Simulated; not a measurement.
# In6WO12 (R-3): Ta_In, q = 0, part 2 of 3

One charge state (0) of a substitutional impurity in In6WO12 (R-3), run in a cell of 57 host atoms with 1 In taken out and 1 Ta put in.

Plane-wave PAW DFT, PBEsol and r2SCAN; relaxation and single points of a defect supercell.

So far: The starting structure; Relaxation, PBEsol.

## (2) Relaxation, PBEsol (continued)

Level of this step: plane-wave PAW DFT, PBEsol; relaxation of all atoms of a defect supercell.

Relaxation path:

```
step  energy less that of the first step (eV)  largest force component (eV/Å)
   1                                   0.0000                          2.7960
   2                                  -2.1481                          1.3770
   3                                  -2.6234                          0.8416
   4                                  -2.7297                          0.4157
   5                                  -2.7749                          0.3187
   6                                  -2.8122                          0.1154
   7                                  -2.8201                          0.1170
   8                                  -2.8258                          0.0641
   9                                  -2.8211                          0.2220
  10                                  -2.8289                          0.0299
  11                                  -2.8305                          0.0339
  12                                  -2.8314                          0.0400
  13                                  -2.8318                          0.0165
  14                                  -2.8318                          0.0165
```

Relaxation step 9 was tried and not accepted.

The atoms that moved most (Å, from the sites as typed, ahead of the random displacement, the mean shift of all atoms taken out):

```
atom      dx      dy      dz  length
 O47   0.370   0.005   0.103   0.384
 O33  -0.296  -0.075  -0.102   0.322
 O51  -0.132   0.163   0.110   0.237
 O53   0.176  -0.098  -0.027   0.203
 O56  -0.012  -0.071   0.186   0.199
 O43  -0.080  -0.101   0.094   0.159
 O26  -0.035  -0.027  -0.151   0.157
 O40   0.118  -0.087  -0.041   0.152
```

The largest force component ends at 0.0165 eV/Å, within the tolerance of 0.02 eV/Å. The energy fell by 2.83 eV, counted from the randomly displaced start.

Neighbours of Ta5 at the end:

```
atom  distance (Å)
 O38         1.951
 O56         2.022
 O53         2.033
 O24         2.039
 O33         2.056
 O26         2.161
 O47         2.308
 W20         3.424
In13         3.437
In10         3.450
 In8         3.468
In17         3.473
```

## (3) Levels and charges at this geometry

The relaxed structure is kept and the sampling changed to a 2×2×2 shifted mesh. This run also reports how far each state near the gap is spread, and the spin density at the nuclei.

The sampling is now a 2×2×2 shifted mesh.

Contents of q0_M2.point/input.yaml:

```yaml
crystal:
  checkpoint: "../q0_M2.relax.run"
  host: checkpoint
basis:
  ecutwfc: 420
  xc_grid: 2
hamiltonian:
  xc: pbesol
kpoints:
  mp_grid: { grid: [2, 2, 2], shift: [0.5, 0.5, 0.5] }
magnetization:
  spin_polarized: true
  initial_magnetization: 2
  spin_locking: { lock_magnetization: hard }
scf:
  occupations: { method: fermi_dirac, width: 0.01 }
  max_iter: 60
output:
  forces: true
  eigenvalues: true
  charged_corrections:
    epsilon: [5.58, 5.58, 5.24]
    static_epsilon: [50.41, 50.41, 19.21]
    defect_position: [0.633269, 0.549593, 0.689131]
  eigenstates: { localisation: true }
  populations: true
  efg: {}
  band_densities: [{ bands: [v1, v1] }, { bands: [c1, c1] }]
  write_density: true
  write_potential: true
  volumetric_format: npy
checkpoint:
  read: "../q0_M2.relax.run"
  write: "../q0_M2.point.run"
  compress: false
  write_wavefunctions: false
  write_every: 100000
```

Launch:

```sh
$ dft run input.yaml --threads 4 --pin off --max-ram 7536MiB --backend cpu --events-out ev --progress --plain --runs-dir out
```

Numbers of over 12 decimals in the logs are rounded to 6 here.

Output:

```text
[...]
crystal.checkpoint: the structure is that of <dir>, a `relax` run, at its step 14: its result, under pbesol at a charge of 0 e; 57 atoms read, 0 with a starting moment; crystal.structure_sha256 for this input is
In, Ta, W: output.efg is read without spin–orbit coupling, which moves field gradients at and beside such atoms by some per cent and up to a factor of two; PAW files take it under magnetization.noncollinear and magnetization.spin_orbit
[...]
Crystal: 57 atoms, lattice volume = 702.406 Å³
Basis set: ecut = 420 eV, 13709 PW (Γ), exchange–correlation on 128×128×120 points (8 copies of the dense FFT grid, shifted against one another)
Bands: 304, of which v1, the nominal top of the filled ones, is band 246 counted from 1 (245 counted from 0)
Symmetry: 1 space group operations
[...]
k-points: 4 of 8 (time reversal used)
[...]
Starting moments: Σ|m| = 2 μB on 57 of 57 sites; this step starts from the density that it was given
[...]
SCF iter  11: F=-154708.122080 eV  HF=-154708.122080 eV  |F-HF|=2.62e-10  |Δ(HF+E_count)|=   3.35e-8  Δρ=7.00e-7 (↑7.00e-7 ↓5.19e-7)  dr2=1.04e-8  dr2_m=4.95e-10  M=2.000 μB ∫|m|=2.100 μB  ethr=1.72e-11  ⟨swp⟩=8.0  Hψ=13312  notcnv=0
SCF 1 converged in 11 iterations: F = -154708.122080 eV  dr2 = 1.04e-8
[...]
SCF converged after 11 iterations
Stability checked in part: among states of this total moment the steps that led to this state did not find it unstable. No probe was made; neither looks for a lower state of another moment (fixed_total_moment; see scf.lower_state_search)
Magnetization: 2.0000 μB (247.0000 up, 245.0000 down)
Absolute magnetization: 2.0785 μB (∫|ρ↑−ρ↓|, with the PAW one-centre terms)
[...]
Per-site moments (μB) at R_I (Å): [(0.00625058, 0.863877), (0.00356699, 0.856006), (0.00533302, 0.851003), [... 54 left out ...]
Free energy (F): -154708.122080 eV
[...]
Internal energy: -154708.118269 eV  (E = F + TS)
E sigma→0 (E₀):  -154708.120175 eV
Entropy (-TS):   -0.003810 eV (-0.067 meV/atom)
Fermi energy:    11.921825 (↑ 12.023946, ↓ 10.440180) eV
[...]
--- Forces (eV/Å), atoms counted from 1 ---
  atom   1  In     0.03803562     0.04208053     0.00101450
  atom   2  In     0.00009407     0.00676726     0.00732241
  [... 2 atoms left out ...]
  atom   5  Ta     0.03366321    -0.01576115     0.08288280
  [... 6 atoms left out ...]
  atom  12  In    -0.03134015    -0.03657524    -0.01601399
  atom  13  In    -0.03321294     0.02196679    -0.08934271
  [... 10 atoms left out ...]
  atom  24  O     -0.01730723    -0.07093292    -0.01492786
  [... 1 atom left out ...]
  atom  26  O      0.05422051     0.00449630     0.07501563
  [... 6 atoms left out ...]
  atom  33  O     -0.04803482     0.05506740     0.02534981
  [... 4 atoms left out ...]
  atom  38  O      0.00844700     0.04007187    -0.04130623
  [... 8 atoms left out ...]
  atom  47  O     -0.00756235     0.12160924     0.02581159
  [... 5 atoms left out ...]
  atom  53  O     -0.06047767     0.02824052    -0.08901807
  [... 2 atoms left out ...]
  atom  56  O      0.06819597    -0.11497242    -0.12420618
  [... 1 atom left out ...]
  max |Σ_I F_I| component: 9.73e-6 eV/Å
--- PAW observables at the nuclei: V_zz in 10²¹ V/m², potentials from the cell's mean, atoms counted from 1 ---
  [... 8 lines on atoms farther from the defect left out ...]
  atom   5  Ta V_zz =   +32.348682   η = 0.3669   by run symmetry: allowed
            electrostatic potential = -14488.251570 V   contact ρ = 8144212.960775 e/Å³   contact ρ_s (e/Å³): all electrons +1.753124, valence +1.777724
  [... 12 lines on atoms farther from the defect left out ...]
  atom  12  In V_zz =   -12.839072   η = 0.5150   by run symmetry: allowed
[...]
atom  13  In V_zz =   +12.357747   η = 0.4475   by run symmetry: allowed
[...]
atom  24  O  V_zz =    -2.400548   η = 0.7997   by run symmetry: allowed
[...]
atom  26  O  V_zz =    +2.203321   η = 0.5373   by run symmetry: allowed
[...]
atom  33  O  V_zz =    -5.092944   η = 0.6215   by run symmetry: allowed
[...]
atom  38  O  V_zz =    +2.517136   η = 0.5572   by run symmetry: allowed
[...]
atom  47  O  V_zz =    +1.548011   η = 0.6552   by run symmetry: allowed
[...]
atom  53  O  V_zz =    -3.157422   η = 0.3900   by run symmetry: allowed
[...]
atom  56  O  V_zz =    -3.213156   η = 0.9750   by run symmetry: allowed
[...]
--- Band table (eV; the first three rows and the last of 8) ---
[...]
[... further k-points left out ...]
--- Löwdin populations: 57 sites ---
  site symbol       q [e]    m [muB]
     0     In     11.8688     0.0285
     1     In     11.8610     0.0202
  [... 2 atoms left out ...]
     4     Ta     11.2287     0.0519
  [... 6 atoms left out ...]
    11     In     11.8801     0.0297
    12     In     11.9026     0.0814
  [... 10 atoms left out ...]
    23      O      6.6967     0.0101
  [... 1 atom left out ...]
    25      O      6.6941     0.0119
  [... 6 atoms left out ...]
    32      O      6.6807     0.0203
  [... 4 atoms left out ...]
    37      O      6.6639     0.0078
  [... 8 atoms left out ...]
    46      O      6.7052     0.0186
  [... 5 atoms left out ...]
    52      O      6.6547     0.0087
  [... 2 atoms left out ...]
    55      O      6.6557     0.0001
  [... 1 atom left out ...]
  spilling = 0.003445 (of n_electrons = 492.000000)
--- Band densities, each state counted as filled ---
  window                                       electrons  max residual (eV)  cut levels
  bands: [v1, v1]                    1.000000 + 1.000000             1.5e-4           0
  bands: [c1, c1]                    1.000000 + 1.000000             1.6e-4           0
```

Run time: 3.3 min. Hardware: 4 threads of Arm Neoverse V1, shared host; peak memory 4.4 GiB; 13 min of CPU time.

Under PBEsol at a 2×2×2 shifted mesh the largest force component on this structure is 0.19 eV/Å, so it isn't at rest in these settings.

States next to the filling edge at the first k-point, on the run's own zero (eigenstates.tsv). The participation number counts the atoms that a state is spread over, of 57; bands count from 0.

```
spin  band  energy (eV)  occupation  participation  largest share on  share
down   239        8.893        1.00           32.7               O43   0.07
down   240        8.919        1.00           34.3               O27   0.05
down   241        8.935        1.00           28.8               O47   0.07
down   242        8.979        1.00           32.0               O42   0.06
down   243        9.013        1.00           30.5               O54   0.06
down   244        9.053        1.00           20.7               O33   0.13
down   245       12.197        0.00           26.7               W21   0.12
down   246       12.279        0.00           13.2               W21   0.22
down   247       12.307        0.00           15.7               W21   0.15
down   248       12.462        0.00           13.0               W19   0.21
down   249       12.505        0.00           10.1               W21   0.23
  up   240        8.902        1.00           34.6               O27   0.06
  up   241        8.919        1.00           28.8               O47   0.07
  up   242        8.961        1.00           31.6               O42   0.07
  up   243        8.998        1.00           29.9               O54   0.06
  up   244        9.035        1.00           20.7               O33   0.13
  up   245       11.895        1.00            4.8               W20   0.44
  up   246       12.048        0.08           12.6               W19   0.22
  up   247       12.154        0.00           16.2               W21   0.19
  up   248       12.260        0.00           13.6               W20   0.21
  up   249       12.299        0.00           10.2               W21   0.21
  up   250       12.388        0.00           12.8               W21   0.18
```

Löwdin populations of the atoms near the centre, and their excess over far atoms of the same element, which can also hold differences between inequivalent host sites (the log counts sites from 0):

```
atom  distance from the centre (Å)  electrons  excess
 Ta5                          0.14     11.229       -
 O33                          1.92      6.681  -0.011
 O38                          2.00      6.664  -0.028
 O24                          2.00      6.697   0.005
 O56                          2.05      6.656  -0.036
 O53                          2.09      6.655  -0.037
 O26                          2.10      6.694   0.002
 O47                          2.45      6.705   0.013
```

The largest moments in the atoms' spheres: W20 0.31, W19 0.12, W21 0.09, O55 0.02, O28 0.02, Ta5 0.02 μB.

Contact couplings A = (2/3) μ0 ge μB gN μN ρs / (2S h), for each element's most abundant magnetic isotope:

```
atom  isotope  distance from the centre (Å)  contact spin density (e/Å³)  A (MHz)
In13    115In                          3.32                         10.5    767.4
 In9    115In                          3.80                         4.22    307.8
In11    115In                          5.20                         4.19    306.2
In12    115In                          3.43                         4.03    294.0
In15    115In                          5.13                         4.00    291.9
 In1    115In                          5.34                         3.97    289.8
 In8    115In                          3.45                         3.92    285.8
 In4    115In                          6.25                         3.77    275.1
In16    115In                          5.15                         3.59    262.0
 In3    115In                          3.50                         3.39    247.7
```

Spin density in the ab plane at fractional z = 0.689, through the centre, with atoms of In and Ta and W and O within 0.45 Å of it.

Ten even steps from '0' (0.00 e/Å³) to '9' (0.20 e/Å³), each cell a mean:
```
000000000000000000000000000
000000000000000000000000000
000000000000000000000000000
000000000000000000000000000
000000000000000000000000000
000000012111000000000000000
000000157232100000000000000
000001496444200000000000000
000001553585100000000000000
000001212651000000000001000
000000001210000000000012000
000000000000000000000000000
000000000000000000000000000
000000000000000000000000000
000000000000000000000000000
000000000000000000000000000
000000000000000000000000000
000000000000000000000000000
000000000000000000000000000
000000000000000000000000000
000000000000000000000000000
000000000000000000000000000
000000000000000000000000000
000000000000000000000000000
```
Columns run along a (9.5 Å), rows up along b (9.5 Å). Atoms in or near the plane, at fractional coordinates: In at (0.45, 0.08), Ta at (0.62, 0.55), In at (0.92, 0.37), In at (0.22, 0.25), In at (0.03, 0.78), In at (0.76, 0.97), W at (0.33, 0.67), O at (0.83, 0.54), O at (0.69, 0.14), O at (0.46, 0.32).

Electrostatic potential energy in the ab plane at fractional z = 0.689, through the centre, with atoms of In and Ta and W and O within 0.45 Å of it. With pseudopotentials it is smooth inside the atoms' cores, unlike the true potential.

Ten even steps from '_' (-39 eV) to '@' (14 eV), each cell a mean:
```
@@@@@@@@@@@@@@@@%%##++++##%%@@@@@@%%++::....==##@@@@@@
@@@@@@@@@@@@@@@@@@@@%%@@@@@@@@@@@@##==::::--##@@@@@@@@
%%******%%@@@@@@@@@@@@@@@@@@@@@@@@%%++==++##@@@@@@@@@@
==::::==##@@@@@@@@@@@@@@@@@@@@@@@@%%%%%%@@@@@@@@@@@@##
......==%%@@@@@@@@%%####%%@@@@@@@@@@@@@@@@@@@@@@@@##==
....--**@@@@@@%%##==::==**%%@@@@@@@@@@@@@@%%@@@@%%++::
::--**%%@@@@%%**..____..**%%@@@@@@@@@@@@@@@@@@@@%%++--
**%%@@@@@@@@**..______::##@@@@@@%%######%%@@@@@@%%##**
@@@@@@@@@@%%==______..++%%@@@@##++--::==##%%@@%%%%%%%%
@@@@@@@@@@%%==..__::++%%@@@@##==______--##%%==--++@@@@
@@@@@@@@@@%%**++++##@@@@@@%%==________==##--__..**@@@@
%%%%@@@@@@@@%%%%@@@@@@@@@@##::______--####::..==%%%%%%
++%%@@@@@@@@@@@@@@@@@@@@%%##--....==##@@%%**##%%**==--
--##@@@@@@@@@@@@@@@@@@@@@@%%******%%@@@@@@@@%%++::....
==%%@@@@@@@@%%%%%%@@@@@@##++**%%@@@@@@@@@@@@**::......
##@@@@@@@@##++++**%%@@**::..++@@@@@@@@@@@@%%--......--
@@@@@@@@**--::::==%%##--..--%%@@@@@@@@@@@@##==::::==##
@@@@@@##--....::++%%%%++++%%@@@@@@@@@@@@@@%%##**##%%@@
@@@@%%++::....==##@@@@@@%%%%%%%%@@@@@@%%%%@@@@@@@@@@@@
@@@@%%**----++##@@@@@@%%++==++##@@%%==--++@@@@@@@@@@@@
@@@@%%######%%@@@@@@##--....::**%%==..::**@@@@@@@@@@@@
@@@@@@@@@@@@@@@@@@##--......--##%%==--**%%%%%%%%@@@@@@
@@@@@@@@@@@@@@@@%%++::....::++%%@@%%%%##++====##%%@@@@
@@@@@@@@@@%%%%@@%%++::..::++%%@@@@@@##==::..--**%%@@@@
```
Columns run along a (9.5 Å; values clipped at the 3rd and 97th percentile), rows up along b (9.5 Å). Atoms in or near the plane, at fractional coordinates: In at (0.45, 0.08), Ta at (0.62, 0.55), In at (0.92, 0.37), In at (0.22, 0.25), In at (0.03, 0.78), In at (0.76, 0.97), W at (0.33, 0.67), O at (0.83, 0.54), O at (0.69, 0.14), O at (0.46, 0.32).

Valence density in the ab plane at fractional z = 0.689, through the centre, with atoms of In and Ta and W and O within 0.45 Å of it. It is the smooth field of the valence electrons, not physical close to the nuclei.

Ten even steps from '0' (0 e/Å³) to '9' (11 e/Å³), each cell a mean:
```
000000000000000000024310000
000000000000000000122100000
000000000000000000000000000
122000000000000000000000000
453100000000000000000000001
541000000110000000000000002
210000002332000000000000001
000000024441000000000000000
000000134420000001100000000
000000022100000133310012100
000000000000000333310254100
000000000000001333101332000
000000000000001221000110011
100000000000000000000000354
000000000000011000000003894
000000000001331000000015851
000001320002420000000012210
000014530001100000000000000
000024310000000000000000000
000011000000010000221000000
000000000001342002431000000
000000000016962002210000000
000000000037830000000100000
000000000023200000012310000
```
Columns run along a (9.5 Å), rows up along b (9.5 Å). Atoms in or near the plane, at fractional coordinates: In at (0.45, 0.08), Ta at (0.62, 0.55), In at (0.92, 0.37), In at (0.22, 0.25), In at (0.03, 0.78), In at (0.76, 0.97), W at (0.33, 0.67), O at (0.83, 0.54), O at (0.69, 0.14), O at (0.46, 0.32).

[end of part 2 of 3]

[Logs are printed without paths, hosts, clocks, repeated set-up lines and the standing remarks that a program may print on its own settings, such as how far it seeks lower states.]

[Hosts, paths, dates, database ids (printed as entryN), source tags and the programs' standing remarks are cut or masked in the printed files.]

[A defect's name tells the site on which it was built; relaxed atoms can leave that site.]

[For some hosts the program warned that the k-mesh of the response run may be too coarse for force constants and the static dielectric constant; such warnings are not shown here.]
